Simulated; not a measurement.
# Quasiparticle gap of GeAs (layers cut from the bulk crystal), part 2 of 2

Aim: the quasiparticle gap of GeAs (layers cut from the bulk crystal), starting from PBE.

PBE, then G0W0 on it, plane waves, PAW. Known limits of the many-body steps: not at the basis limit; coarse mesh for a sheet; no spin-orbit coupling.

So far. Step 3 (Bands along the symmetry lines): The gap is indirect, with the least direct gap 0.04 eV higher.

### Step 4. G0W0 on the 4×2×1 mesh

Now the one-shot GW correction: screening in the RPA, then the self-energy of the levels asked for. This step takes PAW set soft_1 files.

This step: G0W0 on PBE, plane waves, PAW; PAW set soft_1.

Contents of input.yaml:

```yaml
crystal:
  lattice:
    - [3.7769967019, 0.001465152, 0.0]
    - [1.8825768988, 10.9435206287, 0.0]
    - [0.0, 0.0, 33.4]
  atoms:
    - { symbol: As, position: [0.3377932752, 0.3240235495, 0.4238477676] }
    - { symbol: As, position: [0.6803630536, 0.6384978353, 0.4439138007] }
    - { symbol: As, position: [0.9953920771, 0.0086120656, 0.4461584969] }
    - { symbol: Ge, position: [0.7899995234, 0.4194309707, 0.4596190382] }
    - { symbol: Ge, position: [0.4295426329, 0.1405492731, 0.4664212693] }
    - { symbol: Ge, position: [0.1626127638, 0.6742427213, 0.4903504777] }
    - { symbol: Ge, position: [0.0547098829, 0.8904017854, 0.5096495223] }
    - { symbol: Ge, position: [0.7877800137, 0.4240952335, 0.5335787307] }
    - { symbol: Ge, position: [0.4273231233, 0.145213536, 0.5403809618] }
    - { symbol: As, position: [0.2219305696, 0.556032441, 0.5538415031] }
    - { symbol: As, position: [0.5369595931, 0.9261466714, 0.5560861993] }
    - { symbol: As, position: [0.8795293714, 0.2406209572, 0.5761522324] }
  periodic: [true, true, false]
kpoints:
  mp_grid: { grid: [4, 2, 1] }
hamiltonian:
  xc: pbe
  pseudopotentials: { kind: paw, paw: { folder: soft_1 } }
scf:
  occupations: { method: fixed }
  convergence: { dr2_threshold: 1.0e-10 }
gw:
  n_empty_bands: 946
  ecut_chi: 45.0
  qp_bands: [v4, c4]
  qp_kpoints: band_edges
  screening: { model: contour_deformation }
```

Run with:

```sh
dft run input.yaml --threads 4 --pin off --max-ram 17510MiB --backend cpu --events-out ev --progress --plain --runs-dir out
```

Numbers of over 12 decimals in the logs are rounded to 6 here.

Log:

```text
[...]
Crystal: 12 atoms, lattice volume = 1380.451 Å³
Basis set: ecut = 420 eV, 27097 PW (Γ)
Bands: 105, of which v1, the nominal top of the filled ones, is band 87 counted from 1 (86 counted from 0)
Symmetry: 2 space group operations
[...]
k-points: 6 of 8
[...]
SCF iter  15: F=-54906.993803 eV  HF=-54906.993803 eV  |F-HF|=1.46e-10  |Δ(HF+E_count)|=  1.16e-10  Δρ=3.15e-8  dr2=2.74e-11  ethr=1.00e-12  ⟨swp⟩=19.7  Hψ=3259  notcnv=0
SCF 1 converged in 15 iterations: F = -54906.993803 eV  dr2 = 2.74e-11
[...]
G₀W₀ screening: q 1/6
[... further progress lines ...]
[...]
SCF converged after 15 iterations
Free energy (F): -54906.993803 eV
[...]
Internal energy: -54906.993803 eV  (E = F + TS)
E sigma→0 (E₀):  -54906.993803 eV
Fermi energy:    -5.129688 eV
[...]
--- Band table (eV; the first three rows and the last of 6) ---
  k-point 0: bands = [... 83 lower, -5.7212, -5.6452, -5.5287, -5.4528, -3.6515, -3.6372, -3.4106, -3.0907, ... 14 higher]
  k-point 1: bands = [... 83 lower, -5.6307, -5.4688, -5.3536, -5.1297, -3.6146, -3.5631, -3.3717, -3.0771, ... 14 higher]
  k-point 2: bands = [... 83 lower, -6.2962, -6.1464, -5.9820, -5.7218, -3.0666, -2.8707, -2.7972, -2.5325, ... 14 higher]
  k-point 5: bands = [... 83 lower, -6.6243, -6.5569, -6.1507, -6.1113, -3.5587, -3.3321, -3.2630, -2.6380, ... 14 higher]
  ° read free of the cell's end (the report's vacuum.weakly_bound_levels)
--- G₀W₀: contour deformation, 6 samples at zero and on the imaginary axis and 1 off it, 8 q-points, 946 empty bands' worth ---
  eigenvalues of the whole cell's RPA ε∞ on this k-mesh (on a slab, of 1 + 4πα/V) = 1.1872, 3.7748, 4.9386; static W/v taken at q = 0 is 0.452221
  gw.qp_kpoints: band_edges: 5 of 6 stored k-points solved, in 1 pass; an edge of the gap read off the rows below is read off those points alone
    valence top: of the k-points left out ik 2 came nearest to being solved in a further pass, in band 87 (counted from 1, as in the quasiparticle table): it holds the edge there only if its correction is more favourable than any solved in that band by at least 0.592 eV; those differ by 0.114 eV
    conduction bottom: of the k-points left out ik 2 came nearest to being solved in a further pass, in band 88 (counted from 1, as in the quasiparticle table): it holds the edge there only if its correction is more favourable than any solved in that band by at least 0.551 eV; those differ by 0.140 eV
    ik  band        ε_KS         Σx   Σc(E_QP)       V_xc       Z   E_QP_lin       E_QP  E_QP is
     0    84     -5.7212   -16.1063     1.5913   -14.3006  0.7310    -5.9369    -5.9355  root
     0    85     -5.6452   -16.1743     1.5380   -14.4229  0.7317    -5.8598    -5.8585  root
     0    86     -5.5287   -16.1620     1.5400   -14.4166  0.7331    -5.7354    -5.7341  root
     0    87     -5.4528   -14.4869     1.2701   -12.9534  0.7319    -5.7183    -5.7163  root
     0    88     -3.6515    -9.1914    -3.1671   -12.9482  0.7509    -3.0510    -3.0618  root
     0    89     -3.6372    -8.2935    -3.1361   -11.8986  0.7481    -3.1615    -3.1681  root
     0    90     -3.4106    -9.4715    -3.0976   -13.1738  0.7395    -2.7936    -2.8058  root
     0    91     -3.0907    -8.4200    -3.3212   -12.2482  0.7435    -2.5751    -2.5837  root
     1    84     -5.6307   -16.1937     1.5554   -14.4263  0.7317    -5.8439    -5.8426  root
     1    85     -5.4688   -14.6084     1.2977   -13.0643  0.7308    -5.7171    -5.7153  root
     1    86     -5.3536   -16.2285     1.4696   -14.5753  0.7345    -5.5381    -5.5372  root
     1    87     -5.1297   -15.4405     1.1534   -14.1212  0.7409    -5.2963    -5.2956  root
     1    88     -3.6146    -9.3249    -2.9811   -12.8808  0.7435    -3.0295    -3.0399  root
     1    89     -3.5631    -9.1457    -3.0637   -12.7884  0.7485    -2.9737    -2.9843  root
     1    90     -3.3717    -8.3278    -3.2904   -12.1003  0.7466    -2.8822    -2.8895  root
     1    91     -3.0771    -9.0339    -3.4714   -13.1235  0.7444    -2.4457    -2.4588  root
     3    84     -6.3629   -15.1112     1.7364   -13.0840  0.7182    -6.6567    -6.6537  root
     3    85     -6.1890   -15.2960     1.6484   -13.3827  0.7212    -6.4562    -6.4539  root
     3    86     -5.9259   -15.2490     1.4863   -13.5156  0.7287    -6.1747    -6.1729  root
     3    87     -5.6841   -15.0011     1.4439   -13.3030  0.7275    -5.9403    -5.9383  root
     3    88     -3.2499    -8.0789    -3.1595   -11.6875  0.7486    -2.7946    -2.8007  root
     3    89     -3.1732    -8.1694    -3.1897   -11.8209  0.7478    -2.7048    -2.7114  root
     3    90     -2.8995    -9.3578    -3.2209   -13.2077  0.7382    -2.2565    -2.2705  root
     3    91     -2.4801    -9.3779    -3.2963   -13.3119  0.7365    -1.8271    -1.8425  root
     4    84     -6.6246   -15.2382     1.8955   -13.0394  0.7086    -6.9316    -6.9278  root
     4    85     -6.5565   -15.3667     1.6832   -13.4122  0.7250    -6.8301    -6.8278  root
     4    86     -6.1504   -15.1301     1.6447   -13.2137  0.7202    -6.4245    -6.4220  root
     4    87     -6.1116   -15.0593     1.6393   -13.1404  0.7200    -6.3939    -6.3913  root
     4    88     -3.5593    -9.0311    -3.0352   -12.6196  0.7448    -2.9965    -3.0061  root
     4    89     -3.3304    -9.3036    -3.1000   -12.9785  0.7450    -2.7452    -2.7556  root
     4    90     -3.2621    -8.8869    -3.1514   -12.6093  0.7412    -2.6802    -2.6912  root
     4    91     -2.6392    -7.7106    -3.3477   -11.4463  0.7445    -2.2462    -2.2511  root
     5    84     -6.6243   -15.2389     1.8960   -13.0395  0.7086    -6.9313    -6.9276  root
     5    85     -6.5569   -15.3708     1.6854   -13.4140  0.7250    -6.8307    -6.8283  root
     5    86     -6.1507   -15.1307     1.6454   -13.2135  0.7202    -6.4250    -6.4225  root
     5    87     -6.1113   -15.0600     1.6400   -13.1403  0.7200    -6.3936    -6.3910  root
     5    88     -3.5587    -9.0336    -3.0331   -12.6200  0.7449    -2.9959    -3.0055  root
     5    89     -3.3321    -9.3009    -3.1007   -12.9765  0.7450    -2.7469    -2.7573  root
     5    90     -3.2630    -8.8871    -3.1524   -12.6101  0.7412    -2.6815    -2.6925  root
     5    91     -2.6380    -7.7110    -3.3471   -11.4459  0.7445    -2.2452    -2.2501  root
```

It took 19 min on 4 threads of Intel Xeon Platinum 8488C (Sapphire Rapids), shared host; peak memory 11 GiB.

This step gave:

```
bands summed                                 : 1033
plane waves in the screening matrix          : 909
q-points in the mesh                         : 8
G0W0 gap on the mesh                         : 2.127 eV
k of the valence top                         : 0, -0.5, 0
k of the conduction bottom                   : 0, 0, 0
starting gap on the mesh                     : 1.478 eV
Z at the valence top                         : 0.7409
Z at the conduction bottom                   : 0.7481
least direct G0W0 gap on the computed points : 2.256 eV
```

The gap on the mesh goes from 1.48 eV to 2.13 eV, a correction of +0.65 eV. Between the two edge states, bare exchange in place of the xc potential would open the gap by 4.92 eV, and correlation takes back 4.29 eV.

Limits: finite bands, cutoff and mesh; coarse mesh for a sheet; no spin-orbit coupling. v1 is the top filled band, c1 the lowest empty one. Levels before and after the correction, in eV, zero at the valence-band top of each column:

```tsv
	conduction bottom	valence top
Kohn-Sham	1.48	0.00
G0W0	2.13	0.00
```

```tsv
	level	occupation	energy (eV)
Kohn-Sham	Γ v3	2	-0.515
Kohn-Sham	Γ v2	2	-0.399
Kohn-Sham	Γ v1	2	-0.323
Kohn-Sham	Γ c1	0	1.478
Kohn-Sham	Γ c2	0	1.493
Kohn-Sham	Γ c3	0	1.719
Kohn-Sham	(0 -0.5 0) v3	2	-0.339
Kohn-Sham	(0 -0.5 0) v2	2	-0.224
Kohn-Sham	(0 -0.5 0) v1	2	0.000
Kohn-Sham	(0 -0.5 0) c1	0	1.515
Kohn-Sham	(0 -0.5 0) c2	0	1.567
Kohn-Sham	(0 -0.5 0) c3	0	1.758
G0W0	Γ v3	2	-0.563
G0W0	Γ v2	2	-0.439
G0W0	Γ v1	2	-0.421
G0W0	Γ c1	0	2.234
G0W0	Γ c2	0	2.127
G0W0	Γ c3	0	2.490
G0W0	(0 -0.5 0) v3	2	-0.420
G0W0	(0 -0.5 0) v2	2	-0.242
G0W0	(0 -0.5 0) v1	2	0.000
G0W0	(0 -0.5 0) c1	0	2.256
G0W0	(0 -0.5 0) c2	0	2.311
G0W0	(0 -0.5 0) c3	0	2.406
```

The parts of the quasiparticle energy at the two band edges (eV; QP = start + Σx + Σc − Vxc):

```tsv
run	edge	start	Σx	Σc	Vxc	Z	QP
G0W0	valence top	-5.13	-15.44	1.15	-14.12	0.74	-5.30
G0W0	conduction bottom	-3.64	-8.29	-3.14	-11.90	0.75	-3.17
```

### Step 5. Summary of results

```
PBE gap              : 1.48 eV, indirect (only 37 meV under the direct gap)
G0W0 gap on the mesh : 2.13 eV, from k = (0.000, -0.500, 0.000) to k = Γ
GW settings          : 4×2×1 mesh, 946 empty bands, screening to 45 eV, PAW set soft_1 files
known limits         : not at the basis limit; coarse mesh for a sheet; no spin-orbit coupling
```

What this shows: The correction moves the gap on the mesh from 1.48 eV to 2.13 eV (+0.65 eV). The two states that bound the G0W0 gap shift by −0.17 and +0.47 eV on the run's own scale; in a sheet such absolute shifts are far from their band limit. Z is 0.74 and 0.75 at the edges, as usual for well-defined quasiparticles. The GW step took 19 min, about 22 times the 51 s of the PBE step. Bands and cutoff are finite, so the gap is not at the basis limit. The miss can reach some tenths of an eV and take either sign; the mesh is an error of its own. The mesh in the plane is coarse for a sheet; gap and any exciton binding can still move on denser ones. The many-body steps are scalar-relativistic: spin-orbit coupling is not in them.

[Paths, hosts, dates, memory and timing lines, banners, echoed tables and standing remarks are left out of the program output.]

[Logs are printed without paths, hosts, clocks, repeated set-up lines and the standing remarks that a program may print on its own settings, such as how far it seeks lower states.]

[Runs of the session that timed out or met a known fault of the program may be left out.]

[Cells called generated may have been cut or substituted from an entry of the Crystallography Open Database or the Materials Project.]

[Hosts, paths, dates, database ids (printed as entryN), source tags and the programs' standing remarks are cut or masked in the printed files.]
